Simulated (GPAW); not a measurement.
Consider Na2S (Fm-3m).

```xyz
3
Lattice="0.0000 3.2735 3.2735 3.2735 0.0000 3.2735 3.2735 3.2735 0.0000" Properties=species:S:1:pos:R:3 pbc="T T T"
S     0.0000    0.0000    0.0000
Na    4.9102    4.9102    4.9102
Na    1.6367    1.6367    1.6367
```

Absorber: atom 1, with 8 Na at 2.83 Å (cubic, site symmetry m-3m). Method: GPAW, PBE, full core hole (charged cell), 12-atom cell with 6.5 Å between holes, 4×4×4 k points, dipole transitions, Gaussian full width 0.9 eV up to 4 eV, rising linearly to 3.5 eV at 25 eV.

The database entry behind the starting cell differs from later determinations by our own check (about 0.15 % long), so it need not match the best structure at ambient conditions.

Question: Predict the near-edge structure at the S K edge.

Main maxima up to 24 eV above the zero (height): 2.2 eV (0.89), 4.6 eV (2.12), 10.4 eV (1.74) and 14.8 eV (1.24). A K edge sees empty p states on the absorber. The total-energy difference plus the lowest empty eigenvalue puts the zero at 2482.37 eV. One term is added: -16.94 eV, since the hole is spin-paired here and a spin-polarised one costs that much less in the free atom (computed apart). The photon energy is then 2465.43 eV. The functional and the charged cell's background leave an error of a few eV in such absolute values.

The S K spectrum (energy from the lowest empty level; intensity scaled to a mean of 1 over the first 20 eV):

```csv
E (eV),intensity
-2.0,0.00
-1.5,0.00
-1.0,0.00
-0.5,0.00
0.0,0.01
0.5,0.07
1.0,0.18
1.5,0.46
2.0,0.84
2.5,0.85
3.0,0.85
3.5,1.28
4.0,1.86
4.5,2.12
5.0,1.87
5.5,1.18
6.0,0.59
6.5,0.42
7.0,0.47
7.5,0.52
8.0,0.58
8.5,0.72
9.0,0.95
9.5,1.31
10.0,1.65
10.5,1.73
11.0,1.55
11.5,1.27
12.0,1.05
12.5,0.95
13.0,0.94
13.5,0.99
14.0,1.10
14.5,1.21
15.0,1.23
15.5,1.15
16.0,1.02
16.5,0.94
17.0,0.91
17.5,0.91
18.0,0.92
18.5,0.92
19.0,0.93
19.5,0.93
20.0,0.90
20.5,0.85
21.0,0.78
21.5,0.72
22.0,0.66
22.5,0.60
23.0,0.55
23.5,0.50
24.0,0.46
24.5,0.43
25.0,0.43
25.5,0.44
26.0,0.49
26.5,0.56
27.0,0.65
27.5,0.74
28.0,0.83
28.5,0.91
29.0,0.97
29.5,1.03
30.0,1.07
30.5,1.09
31.0,1.08
31.5,1.05
32.0,1.02
```

The mesh is coarse (0.24 Å⁻¹ between points), so small maxima may be mesh ripples. The structure is a published determination, not relaxed.

Wall times of the underlying runs (GPAW, PBE, Na2S, cutoff 500 eV), all on 4 MPI ranks of Intel Xeon 6975P-C (Granite Rapids), shared host:

| run | atoms | k-mesh | spectrum's k-mesh | empty bands | core hole | wall time |
| --- | --- | --- | --- | --- | --- | --- |
| SCF | 3 | 7×7×7 | – | – | – | 5.1 s |
| core-level spectrum | 12 | 3×3×3 | 4×4×4 | 169 | FCH | 54 s |

[Banner, clock and machine lines of the logs are left out without a mark of their own.]

[Logs are printed without paths, hosts, clocks, repeated set-up lines and the standing remarks that a program may print on its own settings, such as how far it seeks lower states.]

[Hosts, paths, dates, database ids (printed as entryN), source tags and the programs' standing remarks are cut or masked in the printed files.]

[Lists of maxima count a maximum above −3 eV only where it reaches 4 % of the highest in the window and stands out from its surroundings by 2 % of it (1.5 % where it reaches 55 %); shoulders and weaker maxima are passed over, and of the rest the first, up to two pre-edge ones and the few strongest are named.]
